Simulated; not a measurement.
# Optical spectrum of HgSe, level by level

Aim: to see which settings the spectrum of HgSe depends on, and what each costs.

Calculated with an electronic-structure code; DFT, PBE, plane-wave PAW, default files, scalar-relativistic, independent-particle optical response without local fields.

## Step 1: The starting structure

It takes space group F-43m (No. 216, cubic). Conventional cell: a = 6.078 Å, b = 6.078 Å, c = 6.078 Å, α = 90.00°, β = 90.00°, γ = 90.00°. Nearest to Hg lie 4 Se at 2.63 Å. Nearest to Se lie 4 Hg at 2.63 Å. Farther neighbours and most contacts between anions are not listed.

## Step 2: Spectrum

With the density converged, the vertical transitions are summed over the zone.

input.yaml reads:

```yaml
crystal:
  lattice:
    - [0.0, 3.039, 3.039]
    - [3.039, 0.0, 3.039]
    - [3.039, 3.039, 0.0]
  atoms:
    - { symbol: Hg, position: [0.0, 0.0, 0.0] }
    - { symbol: Se, position: [0.75, 0.75, 0.75] }
kpoints:
  mp_grid: { grid: [8, 8, 8] }
scf:
  occupations: { method: fermi_dirac, width: 0.05 }
hamiltonian:
  xc: pbe
  pseudopotentials: { kind: paw }
output:
  optics:
    e_range: [0, 22]
    de: 0.05
    sigma: 0.15
    drude_damping: 0.1
    nscf_kmesh: { grid: [14, 14, 14] }
    bands: { spectra_wanted_up_to: 22 }
```

Command:

```console
$ dft run input.yaml --threads 4 --pin off --max-ram 8192MiB --backend cpu --events-out ev --progress --plain --runs-dir out
```

Numbers of over 12 decimals in the logs are rounded to 6 here.

The program printed:

```text
[...]
Crystal: 2 atoms, lattice volume = 56.133 Å³
Basis set: ecut = 420 eV, 1067 PW (Γ)
Bands: 22, of which v1, the nominal top of the filled ones, is band 18 counted from 1 (17 counted from 0)
[...]
Space group: F-43m (ITA 216), of the structure as read, at distance tolerance 3.8e-5 Å
k-points: 29 of 512 (time reversal used)
[...]
preconditioner: auto → none  [insulator: Δε(μ)=0.614 eV  Ē_g=11.329 eV  σ=0.050 eV  W_gap=0.75  n_scr=14 (ndim 8)  ℏωp=21.0 eV  f_vac=0.193  D(μ)=0.06/eV (n_scr^D=0)  ε∞_Penn≈4.4]
[...]
SCF 1 converged in 8 iterations: F = -19282.888618 eV  dr2 = 3.67e-12
[...]
SCF converged after 8 iterations
Free energy (F): -19282.888618 eV
[...]
Fermi energy:    8.954988 eV
[...]
(head of the table of spectra)
# intraband_term = drude
# n_periodic_directions = 3
# eps1_interband_at_0(xx yy zz xy xz yz) = 20.763574 20.763574 20.763574 -0.000000 -0.000000 0.000000
# eps1_interband_at_0_completed(xx yy zz) = 20.822495 20.822495 20.822495
# k_sum = mesh_cells
# eps2_relative_error = 0.0002
# drude_weight_relative_error = 0.0026
# eps1_interband_at_0_relative_error = 0.0037
# f_sum_interband_n_eff(xx yy zz) = 19.915581 19.915581 19.915581
# f_sum_interband_n_eff_momentum_only(xx yy zz) = 13.672503 13.672503 13.672503
# fermi_ev = 9.010546
# fermi_mp_grid = 14 14 14
# fermi_mp_shift = 0 0 0
# occupation_method = fermi_dirac
# smearing_width_ev = 5e-2
# drude_damping_ev = 1e-1
# drude_plasma_energy_squared_ev2(xx yy zz xy xz yz) = 0.132544 0.132544 0.132544 0.000000 0.000000 -0.000000
# drude_plasma_energy_ev(xx yy zz) = 0.364066 0.364066 0.364066
# f_sum_intraband_n_eff(xx yy zz) = 0.005396 0.005396 0.005396
# f_sum_n_eff(xx yy zz) = 19.920977 19.920977 19.920977 of n_electrons = 36.000000
```

Elapsed: 42 s, on 4 threads of Intel Xeon Platinum 8488C (Sapphire Rapids), shared host; peak memory 1.6 GiB.

This step gave:

```
main peak of the optical conductivity above 1 eV, first axis : 6.694 eV
Drude plasma energy, first axis                              : 0.3641 eV
bands summed                                                 : 52
spectra valid up to                                          : 35.10 eV
program's estimate of the k-sum error in Im epsilon          : 0.02 %
electrons in the f-sum                                       : 19.92
```

The Im ε, any direction has structure finer than the step of the table below, so its rows give means over 0.5 eV, whole bins alone (the curve runs from 0.3 to 22 eV). Peaks (eV: height): 2.20: 10.8, 5.10: 10.9, 6.70: 9.60.

Im ε, any direction against photon energy; means over each step:

```csv
photon energy (eV),"Im ε, any direction"
1.0,5.39
1.5,6.12
2.0,9.16
2.5,9.00
3.0,6.66
3.5,5.48
4.0,5.05
4.5,5.41
5.0,9.36
5.5,7.45
6.0,5.26
6.5,7.34
7.0,7.12
7.5,5.73
8.0,4.11
8.5,3.04
9.0,2.75
9.5,2.51
10.0,2.04
10.5,1.49
11.0,1.42
11.5,1.21
12.0,1.19
12.5,1.37
13.0,1.29
13.5,1.00
14.0,0.821
14.5,0.746
15.0,0.676
15.5,0.771
16.0,0.750
16.5,0.602
17.0,0.460
17.5,0.585
18.0,0.855
18.5,0.998
19.0,0.929
19.5,0.769
20.0,0.608
20.5,0.566
21.0,0.602
21.5,0.586
```

## Step 3: Sum at the mesh points, 13×13×13

How good is the plain sum over mesh points?

Edit input.yaml of step 2 so:

```diff
@@ -21,3 +21,4 @@
     drude_damping: 0.1
-    nscf_kmesh: { grid: [14, 14, 14] }
+    nscf_kmesh: { grid: [13, 13, 13] }
+    kdotp_interpolation: "off"
     bands: { spectra_wanted_up_to: 22 }
```

The program printed:

```text
[...]
Crystal: 2 atoms, lattice volume = 56.133 Å³
Basis set: ecut = 420 eV, 1067 PW (Γ)
Bands: 22, of which v1, the nominal top of the filled ones, is band 18 counted from 1 (17 counted from 0)
[...]
k-points: 29 of 512 (time reversal used)
[...]
SCF 1 converged in 8 iterations: F = -19282.888618 eV  dr2 = 3.67e-12
[...]
SCF converged after 8 iterations
Free energy (F): -19282.888618 eV
[...]
Fermi energy:    8.954988 eV
[...]
(head of the table of spectra)
# intraband_term = drude
# n_periodic_directions = 3
[...]
# eps1_interband_at_0_completed(xx yy zz) = 18.866408 18.866408 18.866408
# k_sum = mesh_points (output.optics.kdotp_interpolation: off)
# f_sum_interband_n_eff(xx yy zz) = 19.916675 19.916675 19.916675
# f_sum_interband_n_eff_momentum_only(xx yy zz) = 13.683028 13.683028 13.683028
# fermi_ev = 9.010379
# fermi_mp_grid = 13 13 13
# fermi_mp_shift = 0 0 0
# occupation_method = fermi_dirac
# smearing_width_ev = 5e-2
# intraband_participation_number = 13.372345 of 2197 mesh points
# intraband_mesh_spread = 5.161320
# drude_damping_ev = 1e-1
[...]
# drude_plasma_energy_ev(xx yy zz) = 0.208852 0.208852 0.208852
# intraband_mesh_error_estimate(xx yy zz lowest highest) = -0.527965 -0.527965 -0.527965 -0.527965 -0.527965
# f_sum_intraband_n_eff(xx yy zz) = 0.001776 0.001776 0.001776
# f_sum_n_eff(xx yy zz) = 19.918620 19.918620 19.918620 of n_electrons = 36.000000
```

The job ended after 8.6 s (4 threads; peak memory 0.62 GiB).

Read-outs, printed or worked out from the files:

* Drude plasma energy, first axis: 0.2089 eV
* spectra valid up to: 35.14 eV

The sum runs over mesh points 0.14 Å⁻¹ apart with no interpolation, so peaks are partly noise of the mesh, and the Drude plasma energy, a sum over the Fermi surface, isn't converged.

The Im ε has structure finer than the step of the table below, so its rows give means over 0.5 eV, whole bins alone (the curve runs from 0.3 to 22 eV). Peaks (eV: height): base run 2.20: 10.8, 5.10: 10.9, 6.70: 9.60; sum at the mesh points, 13×13×13 0.40: 12.7, 1.35: 8.30, 1.85: 11.3, 2.50: 10.8, 5.10: 11.1, 6.70: 9.72, 7.40: 6.87.

The runs together. Table of Im ε by photon energy; means over each step:

| photon energy (eV) | base run | sum at the mesh points, 13×13×13 |
| --- | --- | --- |
| 1.0 | 5.39 | 5.36 |
| 1.5 | 6.12 | 5.99 |
| 2.0 | 9.16 | 9.22 |
| 2.5 | 9.00 | 9.50 |
| 3.0 | 6.66 | 6.65 |
| 3.5 | 5.48 | 5.05 |
| 4.0 | 5.05 | 5.69 |
| 4.5 | 5.41 | 5.28 |
| 5.0 | 9.36 | 9.06 |
| 5.5 | 7.45 | 7.68 |
| 6.0 | 5.26 | 5.21 |
| 6.5 | 7.34 | 7.27 |
| 7.0 | 7.12 | 6.93 |
| 7.5 | 5.73 | 6.04 |
| 8.0 | 4.11 | 3.87 |
| 8.5 | 3.04 | 3.17 |
| 9.0 | 2.75 | 2.72 |
| 9.5 | 2.51 | 2.52 |
| 10.0 | 2.04 | 2.09 |
| 10.5 | 1.49 | 1.42 |
| 11.0 | 1.42 | 1.43 |
| 11.5 | 1.21 | 1.26 |
| 12.0 | 1.19 | 1.16 |
| 12.5 | 1.37 | 1.37 |
| 13.0 | 1.29 | 1.30 |
| 13.5 | 1.00 | 0.986 |
| 14.0 | 0.821 | 0.821 |
| 14.5 | 0.746 | 0.772 |
| 15.0 | 0.676 | 0.654 |
| 15.5 | 0.771 | 0.793 |
| 16.0 | 0.750 | 0.726 |
| 16.5 | 0.602 | 0.615 |
| 17.0 | 0.460 | 0.451 |
| 17.5 | 0.585 | 0.622 |
| 18.0 | 0.855 | 0.807 |
| 18.5 | 0.998 | 1.01 |
| 19.0 | 0.929 | 0.938 |
| 19.5 | 0.769 | 0.776 |
| 20.0 | 0.608 | 0.602 |
| 20.5 | 0.566 | 0.573 |
| 21.0 | 0.602 | 0.586 |
| 21.5 | 0.586 | 0.616 |

The Drude plasma energy along the first axis goes from 0.364 to 0.209 eV, in 20 % of the base run's time.

## Step 4: Norm-conserving files

Against step 2, at the same geometry, the potentials and the cutoff change.

Another family of potentials for the same physics.

This step: DFT, PBE, plane waves, norm-conserving files, scalar-relativistic, independent-particle optical response without local fields.

input.yaml, the sections that differ from step 3:

```yaml
hamiltonian:
  xc: pbe
  pseudopotentials: { kind: nc }
output:
  optics:
    e_range: [0, 22]
    de: 0.05
    sigma: 0.15
    drude_damping: 0.1
    nscf_kmesh: { grid: [14, 14, 14] }
    bands: { spectra_wanted_up_to: 22 }
# crystal, kpoints, scf: as in step 3
```

The cutoff isn't typed and follows the default for these files.

The program printed:

```text
[...]
Crystal: 2 atoms, lattice volume = 56.133 Å³
Basis set: ecut = 1170.089609 eV, 5029 PW (Γ)
Bands: 22, of which v1, the nominal top of the filled ones, is band 18 counted from 1 (17 counted from 0)
[...]
k-points: 29 of 512 (time reversal used)
[...]
SCF 1 converged in 7 iterations: F = -7830.121942 eV  dr2 = 9.06e-9
[...]
SCF converged after 7 iterations
Free energy (F): -7830.121942 eV
[...]
Fermi energy:    9.208237 eV
[...]
(head of the table of spectra)
# intraband_term = drude
# n_periodic_directions = 3
[...]
# eps1_interband_at_0_completed(xx yy zz) = 20.855740 20.855740 20.855740
# k_sum = mesh_cells
# eps2_relative_error = 0.0003
# drude_weight_relative_error = 0.0040
# eps1_interband_at_0_relative_error = 0.0037
# f_sum_interband_n_eff(xx yy zz) = 21.500978 21.500978 21.500978
# f_sum_interband_n_eff_momentum_only(xx yy zz) = 18.962654 18.962654 18.962654
# fermi_ev = 9.263438
# fermi_mp_grid = 14 14 14
# fermi_mp_shift = 0 0 0
# occupation_method = fermi_dirac
# smearing_width_ev = 5e-2
# drude_damping_ev = 1e-1
[...]
# drude_plasma_energy_ev(xx yy zz) = 0.364634 0.364634 0.364634
# f_sum_intraband_n_eff(xx yy zz) = 0.005413 0.005413 0.005413
# f_sum_n_eff(xx yy zz) = 21.506391 21.506391 21.506391 of n_electrons = 36.000000
```

The job ended after 65 s (4 threads; peak memory 2.2 GiB).

This step gave:

```
Drude plasma energy, first axis                     : 0.3646 eV
bands summed                                        : 53
spectra valid up to                                 : 35.16 eV
program's estimate of the k-sum error in Im epsilon : 0.03 %
electrons in the f-sum                              : 21.51
```

The Im ε has structure finer than the step of the table below, so its rows give means over 1 eV, whole bins alone (the curve runs from 0.3 to 22 eV). Peaks (eV: height): base run 2.2: 10.8, 5.1: 10.9, 6.7: 9.60; norm-conserving files 2.2: 10.8, 5.1: 10.8, 6.7: 9.52.

The runs together. Im ε against photon energy; means over each step:

```csv
photon energy (eV),base run,norm-conserving files
1,5.54,5.55
2,8.64,8.65
3,6.80,6.77
4,5.14,5.12
5,8.21,8.15
6,5.68,5.63
7,7.32,7.26
8,4.16,4.13
9,2.73,2.72
10,2.06,2.03
11,1.36,1.34
12,1.22,1.21
13,1.29,1.28
14,0.826,0.813
15,0.703,0.694
16,0.742,0.733
17,0.501,0.492
18,0.837,0.828
19,0.911,0.904
20,0.629,0.623
21,0.598,0.594
```

The conductivity's main peak above 1 eV stays at 6.69 eV and the Drude plasma energy along the first axis hardly moves (0.3641 to 0.3646 eV), at 1.6 times the base run's time.

## Step 5: All-electron LAPW

An all-electron basis checks the pseudopotential approximation; it sums at mesh points, without interpolation.

This step: DFT, PBE, all-electron LAPW, scalar-relativistic, independent-particle optical response without local fields.

Edit input.yaml of step 4 so:

```diff
@@ -14,3 +14,3 @@
   xc: pbe
-  pseudopotentials: { kind: nc }
+  pseudopotentials: { kind: all_electron, lapw: {} }
 output:
```

The program printed:

```text
[...]
Crystal: 2 atoms, lattice volume = 56.133 Å³
Basis set: ecut = 322.846462531641 eV, 725 PW (Γ), exchange–correlation at level 2
Bands: 41, of which v1, the nominal top of the filled ones, is band 34 counted from 1 (33 counted from 0)
[...]
k-points: 29 of 512 (time reversal used)
[...]
SCF 1 converged in 10 iterations: F = -599955.876057 eV  dr2 = 5.37e-13
[...]
SCF converged after 10 iterations
Free energy (F): -599955.876057 eV
[...]
Fermi energy:    10.526380 eV
[...]
(head of the table of spectra)
# intraband_term = drude
# n_periodic_directions = 3
[...]
# f_sum_interband_n_eff(xx yy zz) = 22.197071 22.197071 22.197071
# fermi_ev = 10.586379
# fermi_mp_grid = 14 14 14
# fermi_mp_shift = 0 0 0
# occupation_method = fermi_dirac
# smearing_width_ev = 5e-2
# intraband_participation_number = 12.583318 of 2744 mesh points
# intraband_mesh_spread = 3.281193
# drude_damping_ev = 1e-1
[...]
# drude_plasma_energy_ev(xx yy zz) = 0.238902 0.238902 0.238902
[...]
# f_sum_intraband_n_eff(xx yy zz) = 0.002324 0.002324 0.002324
# f_sum_n_eff(xx yy zz) = 22.199530 22.199530 22.199530 of n_electrons = 68.000000
# n_bands = 75
# n_bands_set_by = photon_energy
# valid_up_to_ev = 38.268540
```

The job ended after 25 s (4 threads; peak memory 0.73 GiB).

This step gave:

| Item | Value |
| --- | --- |
| Drude plasma energy, first axis | 0.2389 eV |
| bands summed | 75 |
| spectra valid up to | 38.27 eV |
| electrons in the f-sum | 22.20 |

The sum runs over mesh points 0.13 Å⁻¹ apart with no interpolation, so peaks are partly noise of the mesh, and the Drude plasma energy, a sum over the Fermi surface, isn't converged.

The Im ε has structure finer than the step of the table below, so its rows give means over 1 eV, whole bins alone (the curve runs from 0.3 to 22 eV). Peaks (eV: height): base run 2.2: 10.8, 5.1: 10.9, 6.7: 9.60; all-electron LAPW 0.3: 11.7, 1.2: 7.15, 1.7: 9.72, 2.5: 10.8, 4.5: 7.02, 5.0: 11.1, 6.7: 9.62.

The runs together. The Im ε by photon energy; means over each step:

```
photon energy (eV)  base run  all-electron LAPW
                 1      5.54               5.35
                 2      8.64               8.73
                 3      6.80               6.73
                 4      5.14               5.20
                 5      8.21               8.28
                 6      5.68               5.66
                 7      7.32               7.30
                 8      4.16               4.19
                 9      2.73               2.70
                10      2.06               2.03
                11      1.36               1.39
                12      1.22               1.21
                13      1.29               1.29
                14     0.826              0.834
                15     0.703              0.702
                16     0.742              0.743
                17     0.501              0.499
                18     0.837              0.830
                19     0.911              0.906
                20     0.629              0.630
                21     0.598              0.590
```

The Drude plasma energy along the first axis goes from 0.364 to 0.239 eV, in 59 % of the base run's time. Part of this change is the error of a sum at mesh points without interpolation, not the method.

## Step 6: Cost and result

Times are for 4 threads of Intel Xeon Platinum 8488C (Sapphire Rapids), shared host. Results by setting:

| no. | run | Drude plasma energy, first axis (eV) | time | memory (GiB) |
| --- | --- | --- | --- | --- |
| 1 | spectrum | 0.3641 | 42 s | 1.6 |
| 2 | sum at the mesh points, 13×13×13 (k not converged) | 0.2089 | 8.6 s | 0.62 |
| 3 | norm-conserving files | 0.3646 | 65 s | 2.2 |
| 4 | all-electron LAPW (k not converged) | 0.2389 | 25 s | 0.73 |

## Step 7: Summary of results

```json
{
 "main peak of the optical conductivity above 1 eV, first axis": "6.69 eV",
 "Drude plasma energy, first axis": "0.364 eV"
}
```

In words: The Drude plasma energy along the first axis moves most in “sum at the mesh points, 13×13×13” (-43 %) and “all-electron LAPW” (-34 %, partly through the sum over k). It changes by under 1 % in “norm-conserving files”. Along x the bare Drude plasma energy is 0.4 eV; Re ε first rises through zero at 12.12 eV, higher, since interband strength adds to the carriers'. Across the runs of step 6 the Drude plasma energy, first axis runs from 0.209 eV (sum at the mesh points, 13×13×13 (k not converged)) to 0.365 eV (norm-conserving files), while the wall time spans a factor of 7.6. In the base run ε includes the program's bounded estimate of what the bands above those summed add. The carriers' damping of 0.1 eV is typed, not computed; at 0.8 eV the carriers give 0 % of Im ε along the first axis; the rest comes from the sum over bands, which at low energy also holds close bands and the noise of the mesh. Spin-orbit coupling is left out although heavy atoms are present. Bands touch or overlap by little at this level, so the carriers are few and their weight hangs on smearing, mesh and functional. The Fermi-Dirac width of 0.05 eV acts as an electron temperature of 580 K in the carriers' term.

[Logs are printed without paths, hosts, clocks, repeated set-up lines and the standing remarks that a program may print on its own settings, such as how far it seeks lower states.]

[Hosts, paths, dates, database ids (printed as entryN), source tags and the programs' standing remarks are cut or masked in the printed files.]
